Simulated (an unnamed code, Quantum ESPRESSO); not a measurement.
# SrC2 (I4/mmm): Raman and infrared activity, part 2 of 3

Wanted: vibrational spectra of SrC2 (I4/mmm) from linear and non-linear response.

Quantum ESPRESSO 8.0 development, patched; DFT LDA, scalar-relativistic, plane waves, PseudoDojo norm-conserving pseudopotentials.

So far. Step 4 (Relaxation): Little changed from the start: no atom moved by 0.005 Å and no cell edge by 0.1 %. Step 5 (Ground state): The cell stands at -0.0023 GPa, close enough for phonons. The relaxed cell has a = 3.987, c = 6.677 Å (conventional setting).

### 6. Zone-centre response

At q = 0 one unit cell holds all displacements; symmetry groups them into irreducible representations that are solved one by one. The response to a field gives ε∞ and the Born charges, which polar modes need. Third-order response adds the Raman tensors.

Input file ph.in:

```
phonons
&inputph
   prefix = 'x'
   outdir = './tmp'
   fildyn = 'g.dyn'
   tr2_ph = 1.0d-18
   epsil = .true.
   lraman = .true.
   elop = .true.
/
0.000000000 0.000000000 0.000000000
```

Command:

```sh
OMP_NUM_THREADS=1 mpirun -n 8 ph.x -nk 8 -in ph.in > ph.out
```

The program printed:

```text
[banners, grids, parts of the stress and lines that vanish by symmetry left out]
[banner, memory and clock lines left out]
Program PHONON v.8.0dev

[...]
(   1q-points):
[...]
Exchange-correlation= PW
                           (   1   4   0   0   0   0   0)
[...]
kinetic-energy cut-off    =      74.0000  Ry
     charge density cut-off    =     296.0000  Ry
     convergence threshold     =      1.0E-18
[...]
Exchange-correlation= PW
                           (   1   4   0   0   0   0   0)
[...]
q = (   0.0000000   0.0000000   0.0000000 )
     17 Sym.Ops. (with q -> -q+G )
     G cutoff =  511.2212  (  30843 G-vectors)     FFT grid: ( 45, 45, 45)
     number of k points=    59
[...]
Mode symmetry, D_4h(4/mmm) point group:
[...]
Dielectric constant
[...]
End of electric fields calculation
          Dielectric constant in cartesian axis
          (       3.567671497       0.000000000       0.000000000 )
          (       0.000000000       3.567671497       0.000000000 )
          (       0.000000000       0.000000000       4.337290863 )
          Effective charges (d Force / dE) in cartesian axis without acoustic sum rule applied (asr)
           atom    1  Sr    Mean Z*:        2.34446
      Ex  (        2.43900       -0.00000        0.00000 )
      Ey  (       -0.00000        2.43900       -0.00000 )
      Ez  (       -0.00000       -0.00000        2.15539 )
           atom    2  C     Mean Z*:       -1.17211
      Ex  (       -1.21940        0.00000        0.00000 )
      Ey  (        0.00000       -1.21940        0.00000 )
      Ez  (        0.00000        0.00000       -1.07753 )
           atom    3  C     Mean Z*:       -1.17211
      Ex  (       -1.21940       -0.00000       -0.00000 )
      Ey  (       -0.00000       -1.21940        0.00000 )
      Ez  (        0.00000        0.00000       -1.07753 )
          Effective charges Sum: Mean:        0.00024
[...]
Effective charges (d Force / dE) in cartesian axis with asr applied:
           atom    1  Sr    Mean Z*:        2.34438
[...]
atom    2  C     Mean Z*:       -1.17219
[...]
atom    3  C     Mean Z*:       -1.17219
[...]
Dielectric constant from finite-differences
          (       3.567672385       0.000000000       0.000000000 )
          (       0.000000000       3.567672385       0.000000000 )
          (       0.000000000       0.000000000       4.337305277 )
[...]
(      -0.000000000      -0.000000000       0.000000000 )
          (      -0.000000000      -0.000000000       0.000000000 )
          (       0.000000000       0.000000000       0.000000000 )
          (      -0.000000000      -0.000000000      -0.000000000 )
          (      -0.000000000      -0.000000000      -0.000000000 )
          (      -0.000000000      -0.000000000      -0.000000000 )
          (      -0.000000000      -0.000000000      -0.000000000 )
          (      -0.000000000      -0.000000000      -0.000000000 )
[...]
(      -0.000000000      -0.000000000       0.313436079 )
          (       0.000000000       0.313436079       0.000000000 )
          (       0.943097652      -0.000000000      -0.000000000 )
          (      -0.000000000       0.943097652      -0.000000000 )
          (      -0.000000000      -0.000000000       3.993719345 )
[...]
Representation #   1 mode #   1
[...]
End of self-consistent calculation
     Convergence has been achieved
     Representation #   2 modes #   2   3
[...]
End of self-consistent calculation
     Convergence has been achieved
     Representation #   3 mode #   4
[...]
End of self-consistent calculation
     Convergence has been achieved
     Representation #   4 mode #   5
[...]
End of self-consistent calculation
     Convergence has been achieved
     Representation #   5 modes #   6   7
[...]
End of self-consistent calculation
     Convergence has been achieved
     Representation #   6 modes #   8   9
[...]
End of self-consistent calculation
     Convergence has been achieved
[...]
Dielectric constant in cartesian axis
          (       3.567671497       0.000000000       0.000000000 )
          (       0.000000000       3.567671497       0.000000000 )
          (       0.000000000       0.000000000       4.337290863 )
          Effective charges (d Force / dE) in cartesian axis without acoustic sum rule applied (asr)
           atom    1  Sr    Mean Z*:        2.34446
      Ex  (        2.43900       -0.00000        0.00000 )
      Ey  (       -0.00000        2.43900       -0.00000 )
      Ez  (       -0.00000       -0.00000        2.15539 )
           atom    2  C     Mean Z*:       -1.17211
      Ex  (       -1.21940        0.00000        0.00000 )
      Ey  (        0.00000       -1.21940        0.00000 )
      Ez  (        0.00000        0.00000       -1.07753 )
           atom    3  C     Mean Z*:       -1.17211
      Ex  (       -1.21940       -0.00000       -0.00000 )
      Ey  (       -0.00000       -1.21940        0.00000 )
      Ez  (        0.00000        0.00000       -1.07753 )
          Effective charges Sum: Mean:        0.00024
[...]
Effective charges (d Force / dE) in cartesian axis with asr applied:
           atom    1  Sr    Mean Z*:        2.34438
[...]
atom    2  C     Mean Z*:       -1.17219
[...]
atom    3  C     Mean Z*:       -1.17219
[...]
q = (    0.000000000   0.000000000   0.000000000 )
[...]
freq (    1) =      -0.018298 [THz] =      -0.610349 [cm-1]
     freq (    2) =      -0.018298 [THz] =      -0.610349 [cm-1]
     freq (    3) =       0.011029 [THz] =       0.367872 [cm-1]
     freq (    4) =       6.251278 [THz] =     208.520191 [cm-1]
     freq (    5) =       6.251278 [THz] =     208.520191 [cm-1]
     freq (    6) =       7.358264 [THz] =     245.445253 [cm-1]
     freq (    7) =       7.358264 [THz] =     245.445253 [cm-1]
     freq (    8) =       7.667934 [THz] =     255.774758 [cm-1]
     freq (    9) =      56.545350 [THz] =    1886.149853 [cm-1]
[...]
Mode symmetry, D_4h(4/mmm) point group:
     freq (   1-   2) =         -0.6  [cm-1]   --> E_u  X_5' M_5'  I
     freq (   3-   3) =          0.4  [cm-1]   --> A_2u X_4' M_4'  I
     freq (   4-   5) =        208.5  [cm-1]   --> E_u  X_5' M_5'  I
     freq (   6-   7) =        245.4  [cm-1]   --> E_g  X_5  M_5   R
     freq (   8-   8) =        255.8  [cm-1]   --> A_2u X_4' M_4'  I
     freq (   9-   9) =       1886.1  [cm-1]   --> A_1g X_1  M_1   R
```

Numbers from this step:

| Item | Value |
| --- | --- |
| miss of the charge sum rule | 3.30e-4 e |
| largest acoustic frequency at the zone centre before the sum rule | -0.61 cm⁻¹ |
| highest optical zone-centre mode (no LO-TO term) | 1886 cm⁻¹ |
| lowest optical zone-centre mode | 208.5 cm⁻¹ |
| mean high-frequency dielectric constant | 3.824 |
| largest Born charge in size (third of the trace) | 2.344 e |

Born charge (rows field, columns displacement), before the sum rule (e), principal values of the symmetric part by kind of site:

```csv
atom,atoms with these values,low,middle,high,mean
Sr1,1,2.16,2.44,2.44,2.34
C2,2,-1.22,-1.22,-1.08,-1.17
```

In full for Sr1:

```
2.44 0.00 0.00
0.00 2.44 0.00
0.00 0.00 2.16
```

High-frequency dielectric tensor:

```
3.57 0.00 0.00
0.00 3.57 0.00
0.00 0.00 4.34
```

The acoustic modes at Γ come out as far as 0.6 cm⁻¹ from zero, where they should vanish, a small numerical error; the Born charges miss their sum rule by 3.3e-4 e, which is good.

### 7. Zone-centre analysis

A rigid shift of the crystal must cost nothing, but grids and finite bases break this; the acoustic sum rule is imposed before the matrix is diagonalised again. With Born charges the intensities follow, and the static dielectric tensor.

Input file dynmat.in:

```
&input
   fildyn = 'g.dyn'
   asr = 'crystal'
   fileig = 'dynmat.eig'
   lperm = .true.
/
```

Command:

```sh
dynmat.x -in dynmat.in > dynmat.out
```

The program printed:

```text
[banner, memory and clock lines left out]
Program DYNMAT v.8.0dev

     Reading Dynamical Matrix from file g.dyn
     ...Force constants read
     ...epsilon and Z* read
     ...Raman cross sections read
     Acoustic Sum Rule: || Z*(ASR) - Z*(orig)|| =    2.480949E-04
     Acoustic Sum Rule: ||dyn(ASR) - dyn(orig)||=    2.352642E-06
     A direction for q was not specified:TO-LO splitting will be absent

     Polarizability (A^3 units)
     multiply by 0.515091 for Clausius-Mossotti correction (not under assume_isolated = 'mt')
        10.842499    0.000000    0.000000
         0.000000   10.842499    0.000000
         0.000000    0.000000   14.092369

     IR activities are in (D/A)^2/amu units
     Raman activities are in A^4/amu units
     multiply Raman by 0.070394 for Clausius-Mossotti correction (not under assume_isolated = 'mt')

# mode   [cm-1]    [THz]      IR          Raman   depol.fact
    1     -0.00   -0.0000    0.0000         0.0000    0.2517
    2     -0.00   -0.0000    0.0000         0.0000    0.4247
    3      0.00    0.0000    0.0000         0.0000    0.0647
    4    208.52    6.2513    7.2792         0.0000    0.7280
    5    208.52    6.2513    7.2792         0.0000    0.0845
    6    245.45    7.3583    0.0000        21.8749    0.7500
    7    245.45    7.3583    0.0000        21.8749    0.7500
    8    255.77    7.6679    5.6845         0.0000    0.7500
    9   1886.15   56.5454    0.0000      2523.6291    0.1329

Electronic dielectric permittivity tensor (relative, adimensional)
         3.567671    0.000000    0.000000
         0.000000    3.567671    0.000000
         0.000000    0.000000    4.337291

 ... with zone-center polar mode contributions
        10.296520   -0.000000   -0.000000
        -0.000000   10.296520   -0.000000
        -0.000000   -0.000000    7.829791
```

Read from the output:

```
mean static dielectric constant : 9.474
```

Unit eigenvectors of the mass-weighted matrix after the sum rule; no LO-TO term. Modes at Γ, with each element's share of the kinetic energy:

```csv
mode,frequency (cm⁻¹),symmetry,Sr %,C %
1,0.0,acoustic,78,22
2,0.0,acoustic,78,22
3,0.0,acoustic,78,22
4,208.5,Eu,22,78
5,208.5,Eu,22,78
6,245.4,Eg,0,100
7,245.4,Eg,0,100
8,255.8,A2u,22,78
9,1886.2,A1g,0,100
```

Displacements in mode 5 (208.5 cm⁻¹), the largest set to 1:
```
Sr1 -0.27 -0.01  0.00
C2   1.00  0.05  0.00
C3   1.00  0.05  0.00
```

Displacements in mode 9 (1886.2 cm⁻¹), the largest set to 1:
```
Sr1  0.00  0.00  0.00
C2   0.00  0.00  1.00
C3   0.00  0.00 -1.00
```

Degenerate modes summed, no LO-TO term. Infrared lines, with heights relative to the strongest:

```csv
position (cm⁻¹),lines merged,label,"IR intensity, relative"
209,2,Eu,100
245,2,Eg,0.0
256,1,A2u,39
1886,1,A1g,0.0
```

Degenerate modes summed. Lines of the Raman spectrum (strongest = 100):

```csv
position (cm⁻¹),lines merged,label,"Raman activity, relative"
209,2,Eu,0.0
245,2,Eg,1.7
256,1,A2u,0.0
1886,1,A1g,100
```

Static dielectric tensor (ions relaxed, fixed cell):

```
10.30  0.00  0.00
 0.00 10.30  0.00
 0.00  0.00  7.83
```

The rule moves no optical mode by more than 0.1 cm⁻¹.

### 8. Sum rules set otherwise (asr simple)

The rule can be imposed in more than one way; the choices should agree where the raw error is small.

Input file dynmat.in:

```
&input
   fildyn = 'g.dyn'
   asr = 'simple'
   fileig = 'dynmat.eig'
   lperm = .true.
/
```

Command:

```sh
dynmat.x -in dynmat.in > dynmat.out
```

The program printed:

```text
[banner, memory and clock lines left out]
Program DYNMAT v.8.0dev

     Reading Dynamical Matrix from file g.dyn
     ...Force constants read
     ...epsilon and Z* read
     ...Raman cross sections read
     A direction for q was not specified:TO-LO splitting will be absent

     Polarizability (A^3 units)
     multiply by 0.515091 for Clausius-Mossotti correction (not under assume_isolated = 'mt')
        10.842499    0.000000    0.000000
         0.000000   10.842499    0.000000
         0.000000    0.000000   14.092369

     IR activities are in (D/A)^2/amu units
     Raman activities are in A^4/amu units
     multiply Raman by 0.070394 for Clausius-Mossotti correction (not under assume_isolated = 'mt')

# mode   [cm-1]    [THz]      IR          Raman   depol.fact
    1     -0.00   -0.0000    0.0000         0.0000    0.7487
    2     -0.00   -0.0000    0.0000         0.0000    0.7090
    3      0.00    0.0000    0.0000         0.0000    0.0568
    4    208.52    6.2513    7.2792         0.0000    0.7497
    5    208.52    6.2513    7.2792         0.0000    0.0973
    6    245.45    7.3583    0.0000        21.8749    0.7500
    7    245.45    7.3583    0.0000        21.8749    0.7500
    8    255.77    7.6679    5.6845         0.0000    0.7492
    9   1886.15   56.5453    0.0000      2523.6291    0.1329

Electronic dielectric permittivity tensor (relative, adimensional)
         3.567671    0.000000    0.000000
         0.000000    3.567671    0.000000
         0.000000    0.000000    4.337291

 ... with zone-center polar mode contributions
        10.296418   -0.000000    0.000000
        -0.000000   10.296418    0.000000
         0.000000    0.000000    7.829782

 )
 **************************************************************************
```

Zone-centre frequencies as printed; negative means imaginary. Modes:

```csv
mode,frequency (cm⁻¹)
1,0
2,0
3,0
4,208.5
5,208.5
6,245.4
7,245.4
8,255.8
9,1886
```

Against the first rule no mode moves by more than 0.1 cm⁻¹.

### 9. Sum rules set otherwise: a sum rule for molecules or wires on a crystal

This rule also removes rotations, which suits wires and not a crystal; it is tried to see the harm.

Input file dynmat.in:

```
&input
   fildyn = 'g.dyn'
   asr = 'one-dim'
   fileig = 'dynmat.eig'
   lperm = .true.
/
```

Command:

```sh
dynmat.x -in dynmat.in > dynmat.out
```

The program printed:

```text
[banner, memory and clock lines left out]
Program DYNMAT v.8.0dev

     Reading Dynamical Matrix from file g.dyn
     ...Force constants read
     ...epsilon and Z* read
     ...Raman cross sections read
asr rotation axis in 1D system=    3
     Acoustic Sum Rule: || Z*(ASR) - Z*(orig)|| =    2.480949E-04
     Acoustic Sum Rule: ||dyn(ASR) - dyn(orig)||=    2.352642E-06
     Message from routine dynmat:
     WARNING: the charges keep any dipole. Ignore the strengths of the modes set to zero; with q typed a rigid rotation may get a frequency
     A direction for q was not specified:TO-LO splitting will be absent

     Polarizability (A^3 units)
     multiply by 0.515091 for Clausius-Mossotti correction (not under assume_isolated = 'mt')
        10.842499    0.000000    0.000000
         0.000000   10.842499    0.000000
         0.000000    0.000000   14.092369

     IR activities are in (D/A)^2/amu units
     Raman activities are in A^4/amu units
     multiply Raman by 0.070394 for Clausius-Mossotti correction (not under assume_isolated = 'mt')

# mode   [cm-1]    [THz]      IR          Raman   depol.fact
    1     -0.00   -0.0000    0.0000         0.0000    0.2517
    2     -0.00   -0.0000    0.0000         0.0000    0.4247
    3      0.00    0.0000    0.0000         0.0000    0.0647
    4    208.52    6.2513    7.2792         0.0000    0.7280
    5    208.52    6.2513    7.2792         0.0000    0.0845
    6    245.45    7.3583    0.0000        21.8749    0.7500
    7    245.45    7.3583    0.0000        21.8749    0.7500
    8    255.77    7.6679    5.6845         0.0000    0.7500
    9   1886.15   56.5454    0.0000      2523.6291    0.1329

Electronic dielectric permittivity tensor (relative, adimensional)
         3.567671    0.000000    0.000000
         0.000000    3.567671    0.000000
         0.000000    0.000000    4.337291

 ... with zone-center polar mode contributions
        10.296520   -0.000000   -0.000000
        -0.000000   10.296520   -0.000000
        -0.000000   -0.000000    7.829791
```

The program raised no error, yet the settings are not those of a careful run.

The fault: a sum rule for molecules or wires on a crystal; here no optical mode moves by more than 0.1 cm⁻¹.

Zone-centre frequencies as printed; negative means imaginary. Modes:

```csv
mode,frequency (cm⁻¹)
1,0
2,0
3,0
4,208.5
5,208.5
6,245.4
7,245.4
8,255.8
9,1886
```

### 10. Modes along a direction of q (1 0 0)

A longitudinal polar mode sets up a macroscopic field that stiffens it; the term hangs on the direction from which q goes to zero.

Input file dynmat.in:

```
&input
   fildyn = 'g.dyn'
   asr = 'crystal'
   fileig = 'dynmat.eig'
   q(1) = 1.0
   q(2) = 0.0
   q(3) = 0.0
/
```

Command:

```sh
dynmat.x -in dynmat.in > dynmat.out
```

The program printed:

```text
[banner, memory and clock lines left out]
Program DYNMAT v.8.0dev

     Reading Dynamical Matrix from file g.dyn
     ...Force constants read
     ...epsilon and Z* read
     ...Raman cross sections read
     Acoustic Sum Rule: || Z*(ASR) - Z*(orig)|| =    2.480949E-04
     Acoustic Sum Rule: ||dyn(ASR) - dyn(orig)||=    2.352642E-06

     Polarizability (A^3 units)
     multiply by 0.515091 for Clausius-Mossotti correction (not under assume_isolated = 'mt')
        10.842499    0.000000    0.000000
         0.000000   10.842499    0.000000
         0.000000    0.000000   14.092369

     IR activities are in (D/A)^2/amu units
     Raman activities are in A^4/amu units
     multiply Raman by 0.070394 for Clausius-Mossotti correction (not under assume_isolated = 'mt')

# mode   [cm-1]    [THz]      IR          Raman   depol.fact
    1     -0.00   -0.0000    0.0000         0.0000    0.7230
    2     -0.00   -0.0000    0.0000         0.0000    0.0719
    3      0.00    0.0000    0.0000         0.0000    0.7263
    4    208.52    6.2513    7.2792         0.0000    0.7479
    5    245.45    7.3583    0.0000        21.8749    0.7500
    6    245.45    7.3583    0.0000        21.8749    0.7500
    7    255.77    7.6679    5.6845         0.0000    0.6732
    8    354.24   10.6199    7.2792         0.0000    0.0655
    9   1886.15   56.5454    0.0000      2523.6291    0.1329

[end of the log left out, with the tail of the file of modes that dynmat.x writes under the same name]
```

This step gave:

```
highest mode moved by the LO-TO term : 354.2 cm⁻¹
```

Zone-centre frequencies as printed; negative means imaginary. Modes:

```csv
mode,frequency (cm⁻¹)
1,0
2,0
3,0
4,208.5
5,245.4
6,245.4
7,255.8
8,354.2
9,1886
```

The field moves one mode, from 208 to 354 cm⁻¹; the others stay.

### 11. Modes along a direction of q (0 0 1)

Input file dynmat.in:

```
&input
   fildyn = 'g.dyn'
   asr = 'crystal'
   fileig = 'dynmat.eig'
   q(1) = 0.0
   q(2) = 0.0
   q(3) = 1.0
/
```

Command:

```sh
dynmat.x -in dynmat.in > dynmat.out
```

The program printed:

```text
[banner, memory and clock lines left out]
Program DYNMAT v.8.0dev

     Reading Dynamical Matrix from file g.dyn
     ...Force constants read
     ...epsilon and Z* read
     ...Raman cross sections read
     Acoustic Sum Rule: || Z*(ASR) - Z*(orig)|| =    2.480949E-04
     Acoustic Sum Rule: ||dyn(ASR) - dyn(orig)||=    2.352642E-06

     Polarizability (A^3 units)
     multiply by 0.515091 for Clausius-Mossotti correction (not under assume_isolated = 'mt')
        10.842499    0.000000    0.000000
         0.000000   10.842499    0.000000
         0.000000    0.000000   14.092369

     IR activities are in (D/A)^2/amu units
     Raman activities are in A^4/amu units
     multiply Raman by 0.070394 for Clausius-Mossotti correction (not under assume_isolated = 'mt')

# mode   [cm-1]    [THz]      IR          Raman   depol.fact
    1     -0.00   -0.0000    0.0000         0.0000    0.4958
    2      0.00    0.0000    0.0000         0.0000    0.0493
    3      0.00    0.0000    0.0000         0.0000    0.2234
    4    208.52    6.2513    7.2792         0.0000    0.2832
    5    208.52    6.2513    7.2792         0.0000    0.6769
    6    245.45    7.3583    0.0000        21.8749    0.7500
    7    245.45    7.3583    0.0000        21.8749    0.7500
    8    343.65   10.3025    5.6845         0.0000    0.7500
    9   1886.15   56.5454    0.0000      2523.6291    0.1329

[end of the log left out, with the tail of the file of modes that dynmat.x writes under the same name]
```

This step gave:

* highest mode moved by the LO-TO term: 343.6 cm⁻¹

Zone-centre frequencies as printed; negative means imaginary. Modes:

```csv
mode,frequency (cm⁻¹)
1,0
2,0
3,0
4,208.5
5,208.5
6,245.4
7,245.4
8,343.6
9,1886
```

The field moves one mode, from 256 to 344 cm⁻¹; the others stay.

(Continued in part 3 of 3.)

[Host names and launcher messages were left out of these logs when they were recorded.]

[Logs are printed without paths, hosts, clocks, repeated set-up lines and the standing remarks that a program may print on its own settings, such as how far it seeks lower states.]

[Hosts, paths, dates, database ids (printed as entryN), source tags and the programs' standing remarks are cut or masked in the printed files.]
